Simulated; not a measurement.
## Charge state +1 of C_Mg in MgF2 (P4_2/mnm)

One charge state (+1) of a substitutional impurity in MgF2 (P4_2/mnm), run in a cell of 72 host atoms with 1 Mg taken out and 1 C put in.

Calculated with an electronic-structure code; plane-wave PAW DFT, PBEsol; relaxation and single points of a defect supercell at fixed charge in a uniform background.

## (1) The starting structure

The cell holds 72 atoms: 23 Mg, 48 F and 1 C. Its edges and angles: a = 9.279 Å, b = 9.279 Å, c = 9.191 Å, α = 90.0°, β = 90.0°, γ = 90.0°. It derives from MgF2 (space group P4_2/mnm). Nearest the centre at fractional (0.500, 0.500, 0.667): C68 at 0.00 Å, F15 at 1.99 Å, F71 at 1.99 Å, F28 at 2.00 Å, F54 at 2.00 Å, F34 at 2.00 Å, F48 at 2.00 Å, Mg62 at 3.06 Å. The cell carries charge +1.

The host's dielectric constants go in as inputs: (2.03, 2.03, 2.06) for the electrons alone, (5.73, 5.73, 4.84) with the ions, from a response run on this crystal (DFPT, PBEsol) at that run's own cell.

The cell's shortest repeat is 9.2 Å.

The total moment is held at 1 μB.

## (2) Geometry, PBEsol

Each atom starts 0.05 Å or so off its site in a random direction: a symmetric start keeps its symmetry, and would miss off-centre moves and Jahn–Teller distortions. Forces are taken at one point at (¼, ¼, ¼). The cell holds 1 electron fewer than the neutral one, with a uniform background that keeps it neutral on the whole. The electron count is odd, so at least one spin is unpaired; this run locks the moment at 1 μB.

File qp1_M1.relax/input.yaml:

```yaml
crystal:
  lattice:
    - [9.27873723, 0.0, 0.0]
    - [0.0, 9.27873723, 0.0]
    - [0.0, 0.0, 9.19092355]
  atoms:
    - { symbol: Mg, position: [0.25, 0.25, 0.16666667] }
    - { symbol: Mg, position: [0.0, 0.0, 0.0] }
    - { symbol: F, position: [0.34826869, 0.34826869, 0.0] }
    - { symbol: F, position: [0.40173131, 0.09826869, 0.16666667] }
    - { symbol: F, position: [0.15173131, 0.15173131, 0.0] }
    - { symbol: F, position: [0.09826869, 0.40173131, 0.16666667] }
    - { symbol: Mg, position: [0.25, 0.25, 0.5] }
    - { symbol: Mg, position: [0.0, 0.0, 0.33333333] }
    - { symbol: F, position: [0.34826869, 0.34826869, 0.33333333] }
    - { symbol: F, position: [0.40173131, 0.09826869, 0.5] }
    - { symbol: F, position: [0.15173131, 0.15173131, 0.33333333] }
    - { symbol: F, position: [0.09826869, 0.40173131, 0.5] }
    - { symbol: Mg, position: [0.25, 0.25, 0.83333333] }
    - { symbol: Mg, position: [0.0, 0.0, 0.66666667] }
    - { symbol: F, position: [0.34826869, 0.34826869, 0.66666667] }
    - { symbol: F, position: [0.40173131, 0.09826869, 0.83333333] }
    - { symbol: F, position: [0.15173131, 0.15173131, 0.66666667] }
    - { symbol: F, position: [0.09826869, 0.40173131, 0.83333333] }
    - { symbol: Mg, position: [0.25, 0.75, 0.16666667] }
    - { symbol: Mg, position: [0.0, 0.5, 0.0] }
    - { symbol: F, position: [0.34826869, 0.84826869, 0.0] }
    - { symbol: F, position: [0.40173131, 0.59826869, 0.16666667] }
    - { symbol: F, position: [0.15173131, 0.65173131, 0.0] }
    - { symbol: F, position: [0.09826869, 0.90173131, 0.16666667] }
    - { symbol: Mg, position: [0.25, 0.75, 0.5] }
    - { symbol: Mg, position: [0.0, 0.5, 0.33333333] }
    - { symbol: F, position: [0.34826869, 0.84826869, 0.33333333] }
    - { symbol: F, position: [0.40173131, 0.59826869, 0.5] }
    - { symbol: F, position: [0.15173131, 0.65173131, 0.33333333] }
    - { symbol: F, position: [0.09826869, 0.90173131, 0.5] }
    - { symbol: Mg, position: [0.25, 0.75, 0.83333333] }
    - { symbol: Mg, position: [0.0, 0.5, 0.66666667] }
    - { symbol: F, position: [0.34826869, 0.84826869, 0.66666667] }
    - { symbol: F, position: [0.40173131, 0.59826869, 0.83333333] }
    - { symbol: F, position: [0.15173131, 0.65173131, 0.66666667] }
    - { symbol: F, position: [0.09826869, 0.90173131, 0.83333333] }
    - { symbol: Mg, position: [0.75, 0.25, 0.16666667] }
    - { symbol: Mg, position: [0.5, 0.0, 0.0] }
    - { symbol: F, position: [0.84826869, 0.34826869, 0.0] }
    - { symbol: F, position: [0.90173131, 0.09826869, 0.16666667] }
    - { symbol: F, position: [0.65173131, 0.15173131, 0.0] }
    - { symbol: F, position: [0.59826869, 0.40173131, 0.16666667] }
    - { symbol: Mg, position: [0.75, 0.25, 0.5] }
    - { symbol: Mg, position: [0.5, 0.0, 0.33333333] }
    - { symbol: F, position: [0.84826869, 0.34826869, 0.33333333] }
    - { symbol: F, position: [0.90173131, 0.09826869, 0.5] }
    - { symbol: F, position: [0.65173131, 0.15173131, 0.33333333] }
    - { symbol: F, position: [0.59826869, 0.40173131, 0.5] }
    - { symbol: Mg, position: [0.75, 0.25, 0.83333333] }
    - { symbol: Mg, position: [0.5, 0.0, 0.66666667] }
    - { symbol: F, position: [0.84826869, 0.34826869, 0.66666667] }
    - { symbol: F, position: [0.90173131, 0.09826869, 0.83333333] }
    - { symbol: F, position: [0.65173131, 0.15173131, 0.66666667] }
    - { symbol: F, position: [0.59826869, 0.40173131, 0.83333333] }
    - { symbol: Mg, position: [0.75, 0.75, 0.16666667] }
    - { symbol: Mg, position: [0.5, 0.5, 0.0] }
    - { symbol: F, position: [0.84826869, 0.84826869, 0.0] }
    - { symbol: F, position: [0.90173131, 0.59826869, 0.16666667] }
    - { symbol: F, position: [0.65173131, 0.65173131, 0.0] }
    - { symbol: F, position: [0.59826869, 0.90173131, 0.16666667] }
    - { symbol: Mg, position: [0.75, 0.75, 0.5] }
    - { symbol: Mg, position: [0.5, 0.5, 0.33333333] }
    - { symbol: F, position: [0.84826869, 0.84826869, 0.33333333] }
    - { symbol: F, position: [0.90173131, 0.59826869, 0.5] }
    - { symbol: F, position: [0.65173131, 0.65173131, 0.33333333] }
    - { symbol: F, position: [0.59826869, 0.90173131, 0.5] }
    - { symbol: Mg, position: [0.75, 0.75, 0.83333333] }
    - { symbol: C, position: [0.5, 0.5, 0.66666667] }
    - { symbol: F, position: [0.84826869, 0.84826869, 0.66666667] }
    - { symbol: F, position: [0.90173131, 0.59826869, 0.83333333] }
    - { symbol: F, position: [0.65173131, 0.65173131, 0.66666667] }
    - { symbol: F, position: [0.59826869, 0.90173131, 0.83333333] }
  host:
    repeats: [2, 2, 3]
    atoms:
      - { symbol: Mg, position: [0.5, 0.5, 0.5] }
      - { symbol: Mg, position: [0.0, 0.0, 0.0] }
      - { symbol: F, position: [0.69653738, 0.69653738, 0.0] }
      - { symbol: F, position: [0.80346262, 0.19653738, 0.5] }
      - { symbol: F, position: [0.30346262, 0.30346262, 0.0] }
      - { symbol: F, position: [0.19653738, 0.80346262, 0.5] }
total_charge: 1
basis:
  ecutwfc: 420
  xc_grid: 2
hamiltonian:
  xc: pbesol
  pseudopotentials: { kind: paw, paw: { folder: soft_1 }, xc_functional: pbe }
kpoints:
  mp_grid: { grid: [1, 1, 1], shift: [0.25, 0.25, 0.25] }
magnetization:
  spin_polarized: true
  initial_magnetization: 1
  spin_locking: { lock_magnetization: hard }
scf:
  occupations: { method: fixed }
  max_iter: 100
output:
  forces: true
  charged_corrections:
    epsilon: [2.03, 2.03, 2.06]
    static_epsilon: [5.73, 5.73, 4.84]
    defect_position: [0.5, 0.5, 0.666667]
relax:
  f_tol: 0.02
  max_steps: 80
  random_displacement: { amplitude: 0.05, seed: 8408 }
checkpoint:
  write: "../qp1_M1.relax.run"
  compress: false
  write_wavefunctions: true
  write_every: 100000
```

Launch:

```
$ dft run input.yaml --threads 4 --pin off --max-ram 15073MiB --backend cpu --events-out ev --progress --plain --runs-dir out
```

Numbers of over 12 decimals in the logs are rounded to 6 here.

What it wrote:

```text
[... repeated set-up lines and file paths are left out, and long positions are rounded to six places ...]
Engine: dft, aarch64-unknown-linux-gnu
Pseudopotentials: kind: paw
Pseudopotential: Mg, paw, valence charge 10, recommended cutoff 420 eV (normal), soft_1/Mg.paw
Pseudopotential: F, paw, valence charge 7, recommended cutoff 420 eV (normal), soft_1/F.paw
Pseudopotential: C, paw, valence charge 4, recommended cutoff 420 eV (normal), soft_1/C.paw
Functional definition: PBEsol
  exchange = pbesol_x
  correlation = pbesol_c
Crystal: 72 atoms, lattice volume = 791.292 Å³
Basis set: ecut = 420 eV, 15483 PW (Γ), exchange–correlation on 128×128×128 points (8 copies of the dense FFT grid, shifted against one another)
Bands: 357, of which v1, the nominal top of the filled ones, is band 285 counted from 1 (284 counted from 0)
Symmetry: 1 space group operations
k-points: 1
Non-local potential: Mg, projectors of the file, l = 0: 3, l = 1: 2, l = 2: 1
Non-local potential: F, projectors of the file, l = 0: 2, l = 1: 2, l = 2: 1
Non-local potential: C, projectors of the file, l = 0: 2, l = 1: 2, l = 2: 1
PAW form: soft (Blöchl's): semilocal exchange-correlation on the pseudo side does not see the compensation charge
PAW frozen core: Mg, regenerated for the run's functional, and the local potential with it (the file was generated under x = pbe(κ = 0.804, μ = 0.219515), c = pbe(β = 0.066725))
PAW frozen core: F, regenerated for the run's functional, and the local potential with it (the file was generated under x = pbe(κ = 0.804, μ = 0.219515), c = pbe(β = 0.066725))
PAW frozen core: C, regenerated for the run's functional, and the local potential with it (the file was generated under x = pbe(κ = 0.804, μ = 0.219515), c = pbe(β = 0.066725))
PAW one-centre angular grid: Mg, 110 points (default); XC on 64 Gauss nodes
PAW one-centre angular grid: F, 110 points (default); XC on 64 Gauss nodes
PAW one-centre angular grid: C, 110 points (default); XC on 64 Gauss nodes
Initial density: superposition of atomic densities (chi_scale 0.1, normalization cell, long waves kept (reshape's long-wave potential 0.47 eV rms))
Starting moments: Σ|m| = 1 μB on 72 of 72 sites
Initial wavefunctions: pseudopotential atomic-orbital guess
Functional: x = pbesol(κ = 0.804, μ = 0.123457), c = pbesol(β = 0.046)
SCF iter   1: F=—  HF=-82786.792164 eV  |F-HF|=—  |Δ(HF+E_count)|=         —  Δρ=6.09e-2 (↑5.67e-2 ↓6.09e-2)  dr2=9.00e1  dr2_m=2.25e-1  M=1.000 μB ∫|m|=1.056 μB  β_m=0.30  ethr=3.10e-3  ⟨swp⟩=5.0  Hψ=2104  notcnv=0  defer=138
preconditioner: auto → Resta (q_TF=auto, 2.582 Å⁻¹)  ε∞=3.0  [insulator: Δε(μ)=2.236 eV  Ē_g=18.095 eV  n_scr=250 (ndim 8)  ℏωp=25.9 eV  f_vac=0.006  ε∞_Penn≈3.0]
spin=Collinear: Resta preconditioning applied to the charge; magnetization (m = ρ↑ − ρ↓) channel mixes plain (no charge-response kernel on spin).
SCF iter   2: F=—  HF=-82766.746545 eV  |F-HF|=—  |Δ(HF+E_count)|=    2.00e1  Δρ=3.72e-2 (↑3.41e-2 ↓3.72e-2)  dr2=3.77e1  dr2_m=1.36e-1  M=1.000 μB ∫|m|=1.060 μB  β_m=0.52  ethr=3.10e-3  ⟨swp⟩=3.0  Hψ=1298  notcnv=0  defer=139
SCF iter   3: F=—  HF=-82755.471890 eV  |F-HF|=—  |Δ(HF+E_count)|=    1.13e1  Δρ=1.11e-2 (↑1.01e-2 ↓1.11e-2)  dr2=4.19e0  dr2_m=8.38e-3  M=1.000 μB ∫|m|=1.048 μB  β_m=0.60  ethr=3.10e-3  ⟨swp⟩=3.0  Hψ=1298  notcnv=0  defer=138
SCF iter   4: F=—  HF=-82754.854022 eV  |F-HF|=—  |Δ(HF+E_count)|=   6.18e-1  Δρ=2.19e-2 (↑6.01e-3 ↓2.19e-2)  dr2=5.02e0  dr2_m=6.99e-1  M=1.000 μB ∫|m|=1.142 μB  β_m=0.59  ethr=7.36e-4  ⟨swp⟩=3.0  Hψ=1151  notcnv=0  defer=141
SCF iter   5: F=—  HF=-82754.755158 eV  |F-HF|=—  |Δ(HF+E_count)|=   9.89e-2  Δρ=9.24e-3 (↑4.51e-3 ↓9.24e-3)  dr2=1.53e0  dr2_m=6.99e-2  M=1.000 μB ∫|m|=1.081 μB  β_m=0.50  ethr=7.36e-4  ⟨swp⟩=2.5  Hψ=1148  notcnv=0  defer=139
SCF iter   6: F=—  HF=-82754.467247 eV  |F-HF|=—  |Δ(HF+E_count)|=   2.88e-1  Δρ=5.57e-3 (↑1.43e-3 ↓5.57e-3)  dr2=4.11e-1  dr2_m=4.48e-2  M=1.000 μB ∫|m|=1.077 μB  β_m=0.65  ethr=2.69e-4  ⟨swp⟩=2.0  Hψ=1027  notcnv=0  defer=141
SCF iter   7: F=—  HF=-82754.437235 eV  |F-HF|=—  |Δ(HF+E_count)|=   3.00e-2  Δρ=9.88e-3 (↑7.31e-4 ↓9.88e-3)  dr2=1.33e0  dr2_m=1.85e-1  M=1.000 μB ∫|m|=1.103 μB  β_m=0.82  ethr=7.22e-5  ⟨swp⟩=2.0  Hψ=705  notcnv=0  defer=141  recentre
SCF iter   8: F=—  HF=-82754.449781 eV  |F-HF|=—  |Δ(HF+E_count)|=   1.25e-2  Δρ=4.72e-3 (↑1.34e-3 ↓4.72e-3)  dr2=2.93e-1  dr2_m=2.68e-2  M=1.000 μB ∫|m|=1.075 μB  β_m=0.75  ethr=7.22e-5  ⟨swp⟩=2.0  Hψ=672  notcnv=0  defer=141
SCF iter   9: F=—  HF=-82754.426257 eV  |F-HF|=—  |Δ(HF+E_count)|=   2.35e-2  Δρ=6.43e-3 (↑5.64e-4 ↓6.43e-3)  dr2=5.40e-1  dr2_m=7.29e-2  M=1.000 μB ∫|m|=1.074 μB  β_m=0.56  ethr=5.15e-5  ⟨swp⟩=2.0  Hψ=874  notcnv=0  defer=141
SCF iter  10: F=—  HF=-82754.425625 eV  |F-HF|=—  |Δ(HF+E_count)|=   6.32e-4  Δρ=8.59e-3 (↑4.22e-4 ↓8.59e-3)  dr2=1.05e0  dr2_m=1.32e-1  M=1.000 μB ∫|m|=1.092 μB  β_m=0.39  ethr=5.15e-5  ⟨swp⟩=1.5  Hψ=670  notcnv=0  defer=138
SCF iter  11: F=—  HF=-82754.417008 eV  |F-HF|=—  |Δ(HF+E_count)|=   8.62e-3  Δρ=4.64e-3 (↑1.84e-4 ↓4.64e-3)  dr2=2.99e-1  dr2_m=3.85e-2  M=1.000 μB ∫|m|=1.069 μB  β_m=0.40  ethr=5.15e-5  ⟨swp⟩=1.0  Hψ=577  notcnv=0  defer=137
SCF iter  12: F=—  HF=-82754.415646 eV  |F-HF|=—  |Δ(HF+E_count)|=   1.36e-3  Δρ=2.47e-3 (↑1.84e-4 ↓2.47e-3)  dr2=7.58e-2  dr2_m=1.08e-2  M=1.000 μB ∫|m|=1.069 μB  β_m=0.34  ethr=5.15e-5  ⟨swp⟩=1.0  Hψ=577  notcnv=0  defer=137
SCF iter  13: F=—  HF=-82754.412944 eV  |F-HF|=—  |Δ(HF+E_count)|=   2.70e-3  Δρ=5.26e-4 (↑1.37e-4 ↓5.26e-4)  dr2=3.23e-3  dr2_m=5.29e-4  M=1.000 μB ∫|m|=1.065 μB  β_m=0.49  ethr=1.33e-5  ⟨swp⟩=1.0  Hψ=577  notcnv=0  defer=138
SCF iter  14: F=—  HF=-82754.414956 eV  |F-HF|=—  |Δ(HF+E_count)|=   2.01e-3  Δρ=1.31e-3 (↑5.72e-5 ↓1.31e-3)  dr2=2.27e-2  dr2_m=3.10e-3  M=1.000 μB ∫|m|=1.066 μB  β_m=0.49  ethr=5.67e-7  ⟨swp⟩=2.0  Hψ=958  notcnv=0  defer=138
SCF iter  15: F=—  HF=-82754.414825 eV  |F-HF|=—  |Δ(HF+E_count)|=   1.31e-4  Δρ=1.09e-3 (↑6.06e-5 ↓1.09e-3)  dr2=1.52e-2  dr2_m=2.13e-3  M=1.000 μB ∫|m|=1.064 μB  β_m=0.33  ethr=5.67e-7  ⟨swp⟩=2.0  Hψ=868  notcnv=0  defer=138
SCF iter  16: F=—  HF=-82754.414722 eV  |F-HF|=—  |Δ(HF+E_count)|=   1.03e-4  Δρ=6.14e-4 (↑3.25e-5 ↓6.14e-4)  dr2=4.77e-3  dr2_m=6.78e-4  M=1.000 μB ∫|m|=1.064 μB  β_m=0.40  ethr=5.67e-7  ⟨swp⟩=1.0  Hψ=577  notcnv=0  defer=138
SCF iter  17: F=—  HF=-82754.414684 eV  |F-HF|=—  |Δ(HF+E_count)|=   3.82e-5  Δρ=2.31e-4 (↑1.48e-5 ↓2.31e-4)  dr2=7.08e-4  dr2_m=9.58e-5  M=1.000 μB ∫|m|=1.064 μB  β_m=0.56  ethr=5.67e-7  ⟨swp⟩=1.0  Hψ=577  notcnv=0  defer=138
[...]
relax step   8: F+E_penalty+E_count = -82757.67094124 eV  Δ(F+E_penalty+E_count) = +1.352e-1 eV  max|allowed force component| = 5.474e0 eV/Å  Δτ_max = 0.1957 Å  (7 SCF iters, dr2 threshold 1.00e-4 eV, rejected (line search))
relax step   9: F+E_penalty+E_count = -82758.23030031 eV  Δ(F+E_penalty+E_count) = -4.241e-1 eV  max|allowed force component| = 9.395e-1 eV/Å  Δτ_max = 0.0979 Å  (10 SCF iters, accepted)
relax step  10: F+E_penalty+E_count = -82758.55409543 eV  Δ(F+E_penalty+E_count) = -3.238e-1 eV  max|allowed force component| = 1.185e0 eV/Å  Δτ_max = 0.1000 Å  (6 SCF iters, dr2 threshold 1.00e-4 eV, accepted)
relax step  11: F+E_penalty+E_count = -82758.76653765 eV  Δ(F+E_penalty+E_count) = -2.124e-1 eV  max|allowed force component| = 3.826e-1 eV/Å  Δτ_max = 0.1500 Å  (6 SCF iters, dr2 threshold 1.00e-4 eV, accepted)
relax step  12: F+E_penalty+E_count = -82758.81129982 eV  Δ(F+E_penalty+E_count) = -4.476e-2 eV  max|allowed force component| = 6.254e-2 eV/Å  Δτ_max = 0.0727 Å  (6 SCF iters, dr2 threshold 1.52e-5 eV, accepted)
relax step  13: F+E_penalty+E_count = -82758.81392210 eV  Δ(F+E_penalty+E_count) = -2.622e-3 eV  max|allowed force component| = 2.660e-2 eV/Å  Δτ_max = 0.0263 Å  (7 SCF iters, accepted)
SCF iter   1: F=—  HF=-82758.812602 eV  |F-HF|=—  |Δ(HF+E_count)|=         —  Δρ=3.13e-4 (↑3.13e-4 ↓3.05e-4)  dr2=7.74e-4  dr2_m=6.44e-5  M=1.000 μB ∫|m|=1.041 μB  β_m=0.30  ethr=2.21e-6  ⟨swp⟩=4.5  Hψ=1356  notcnv=0  defer=141
SCF iter   2: F=—  HF=-82758.812550 eV  |F-HF|=—  |Δ(HF+E_count)|=   5.26e-5  Δρ=2.18e-4 (↑2.18e-4 ↓2.12e-4)  dr2=3.79e-4  dr2_m=3.31e-5  M=1.000 μB ∫|m|=1.041 μB  β_m=0.63  ethr=1.36e-7  ⟨swp⟩=2.0  Hψ=776  notcnv=0  defer=136
SCF iter   3: F=—  HF=-82758.812519 eV  |F-HF|=—  |Δ(HF+E_count)|=   3.03e-5  Δρ=2.56e-5 (↑2.42e-5 ↓2.56e-5)  dr2=1.05e-5  dr2_m=2.35e-7  M=1.000 μB ∫|m|=1.041 μB  β_m=0.61  ethr=6.66e-8  ⟨swp⟩=2.0  Hψ=1090  notcnv=0  defer=136
SCF iter   4: F=—  HF=-82758.814353 eV  |F-HF|=—  |Δ(HF+E_count)|=   1.83e-3  Δρ=8.25e-6 (↑7.41e-6 ↓8.25e-6)  dr2=1.14e-6  dr2_m=3.36e-8  M=1.000 μB ∫|m|=1.041 μB  β_m=0.70  ethr=1.85e-9  ⟨swp⟩=3.0  Hψ=1033  notcnv=0  defer=136
SCF iter   5: F=—  HF=-82758.814353 eV  |F-HF|=—  |Δ(HF+E_count)|=   3.37e-7  Δρ=2.68e-6 (↑2.53e-6 ↓2.68e-6)  dr2=1.58e-7  dr2_m=2.98e-9  M=1.000 μB ∫|m|=1.041 μB  β_m=0.76  ethr=2.01e-10  ⟨swp⟩=2.0  Hψ=1085  notcnv=0  defer=136
SCF iter   6: F=-82758.814353 eV  HF=-82758.814353 eV  |F-HF|=1.23e-8  |Δ(HF+E_count)|=   4.42e-8  Δρ=1.18e-6 (↑1.18e-6 ↓1.15e-6)  dr2=2.81e-8  dr2_m=1.48e-10  M=1.000 μB ∫|m|=1.041 μB  ethr=1.76e-11  ⟨swp⟩=4.0  Hψ=2140  notcnv=0
SCF 14 converged in 6 iterations: F = -82758.814353 eV  dr2 = 2.81e-8
relax step  14: F+E_penalty+E_count = -82758.81435311 eV  Δ(F+E_penalty+E_count) = -4.310e-4 eV  max|allowed force component| = 1.065e-2 eV/Å  Δτ_max = 0.0078 Å  (6 SCF iters, accepted)
NSCF: frozen V_eff on 1 k-points
the band table was solved once a step of the walk had ended and its energy, with any forces and stress, was formed, with the checks that follow a solve (2919 applications of the Hamiltonian). They found nothing against the state; [...]
SCF converged after 6 iterations
Stability checked in part: among states of this total moment the steps that led to this state did not find it unstable. No probe was made; neither looks for a lower state of another moment (fixed_total_moment; see scf.lower_state_search)
Magnetization: 1.0000 μB (285.0000 up, 284.0000 down)
Absolute magnetization: 1.0417 μB (∫|ρ↑−ρ↓|, with the PAW one-centre terms)
Spin contamination: 0.0017 ħ² per cell (⟨S²⟩ above its minimum at these occupations)
Per-site moments (μB) at R_I (Å): [(-2.556794540468662e-6, 0.820033), (7.754676916078099e-7, 0.804743), (-5.325139888853924e-5, 0.808449), [... 69 left out ...]
Free energy (F): -82758.814353 eV
Harris-Foulkes:  -82758.814353 eV  (|F-HF|=1.23e-8)
Internal energy: -82758.814353 eV  (E = F + TS)
E sigma→0 (E₀):  -82758.814353 eV
Fermi energy:    4.098684 (↑ 4.098684, ↓ 2.593260) eV
--- Per-component energies (eV) ---
  E_band       = -9649.149580
  E_kinetic    = 11245.615202
  E_local      = -65398.385778  (includes V_loc(G=0)·N_el)
  E_nonlocal   = 8714.380026
  E_hartree    = 22916.813397
  E_xc         = -4315.066684
  E_vxc        = -5570.556222  (∫ρ·V_xc dr)
  E_paw        = -16278.021703  (= ΣΔE_a)
  E_vpaw       = -4473.863143  (= ΣTr[D̂ρ^β])
  E_aug_tail   = 0.030011  (compensation charges beyond the density's cutoff)
  E_ewald      = -39647.591006
  E_core_change = 3.412182  (= ΣΔE_core)
  E_smearing   = -0.000000  (= −TS)
  E_closure    = -0.000000  (closes the sum)
  E_deformation_potential = 12.680038  (in the stress; not in F)
  Σ components = -82758.814353   (vs F -82758.814353, Δ=0.00e0)
--- Forces (eV/Å), atoms counted from 1 ---
  atom   1  Mg    -0.00131237    -0.00051362    -0.00019277
  atom   2  Mg    -0.00014138     0.00037238    -0.00066977
  [... 12 atoms left out ...]
  atom  15  F      0.00021655     0.00090511     0.00044731
  [... 12 atoms left out ...]
  atom  28  F     -0.00748834     0.00307604    -0.00501686
  [... 5 atoms left out ...]
  atom  34  F     -0.00664734     0.00278741     0.00510688
  atom  35  F      0.00067313    -0.00067902    -0.00024378
  [... 12 atoms left out ...]
  atom  48  F      0.00014429    -0.00069411    -0.00441801
  [... 5 atoms left out ...]
  atom  54  F      0.00029604    -0.00027216     0.00434554
  [... 1 atom left out ...]
  atom  56  Mg     0.00039344    -0.00203541    -0.00378041
  [... 5 atoms left out ...]
  atom  62  Mg     0.00095345    -0.00101710     0.00312597
  [... 5 atoms left out ...]
  atom  68  C      0.00879348    -0.01064599     0.00041062
  [... 2 atoms left out ...]
  atom  71  F      0.00331539     0.00727616    -0.00005274
  [... 1 atom left out ...]
  max |Σ_I F_I| component: 1.13e-4 eV/Å
--- Charged-cell corrections in eV (Makov–Payne, q = +1.000 e, ε = [5.730, 5.730, 4.840]) ---
  F (periodic)     = -82758.814353  (uncorrected; the corrections below are reported, never added to it)
  E_corr1          = +0.406973  (monopole, q²α_M/2ε̄L, of the cell on which ε is isotropic)
  F Makov-Payne    = -82758.407380  (F + E_corr1; no measured alignment; for a localised charge, not one spread in a band: unchecked)
  no potential alignment in this run, which stands beside a crystal: run the host's input off dft write-host-input, and read the two finished runs by dft place-levels (neither reads a slab, a wire or a sheet, whose cell leaves a vacuum)
--- Band table (eV) ---
  k-point 0 ↑: bands = ["-68.8236", "-68.8224", "-68.7420", "-68.7415", [... 349 left out ...] "17.6619", "17.6989", "17.7188", "17.7529"]
  k-point 0 ↓: bands = ["-68.8232", "-68.8220", "-68.7419", "-68.7413", [... 349 left out ...] "17.6660", "17.7041", "17.7217", "17.7566"]
--- Relaxed structure (14 steps of the walk, 13 accepted, 0 SCFs on fresh bases) ---
  F+E_penalty+E_count = -82758.81435311 eV   max|allowed force component| = 1.065e-2 eV/Å
  atoms:
    - { symbol: Mg, position: [0.251277, 0.252208, 0.167111] }
    - { symbol: Mg, position: [0.001956, 0.006127, 0.002820] }
    [... 12 atoms left out ...]
    - { symbol: F, position: [0.340855, 0.345741, 0.667106] }
    [... 12 atoms left out ...]
    - { symbol: F, position: [0.418949, 0.595755, 0.547897] }
    [... 5 atoms left out ...]
    - { symbol: F, position: [0.418926, 0.595753, 0.786277] }
    - { symbol: F, position: [0.150231, 0.654631, 0.667101] }
    [... 12 atoms left out ...]
    - { symbol: F, position: [0.606280, 0.402687, 0.488645] }
    [... 5 atoms left out ...]
    - { symbol: F, position: [0.606255, 0.402659, 0.845591] }
    [... 1 atom left out ...]
    - { symbol: Mg, position: [0.512732, 0.486926, 0.005761] }
    [... 5 atoms left out ...]
    - { symbol: Mg, position: [0.512728, 0.486906, 0.328466] }
    [... 5 atoms left out ...]
    - { symbol: C, position: [0.493964, 0.555175, 0.667096] }
    [... 2 atoms left out ...]
    - { symbol: F, position: [0.618303, 0.631637, 0.667107] }
    [... 1 atom left out ...]
```

It took 7.4 min on 4 threads of Arm Neoverse V1, shared host; peak memory 3.1 GiB.

(Part 1 of 2 ends here.)

[Logs are printed without paths, hosts, clocks, repeated set-up lines and the standing remarks that a program may print on its own settings, such as how far it seeks lower states.]

[Hosts, paths, dates, database ids (printed as entryN), source tags and the programs' standing remarks are cut or masked in the printed files.]

[A defect's name tells the site on which it was built; relaxed atoms can leave that site.]

[For some hosts the program warned that the k-mesh of the response run may be too coarse for force constants and the static dielectric constant; such warnings are not shown here.]
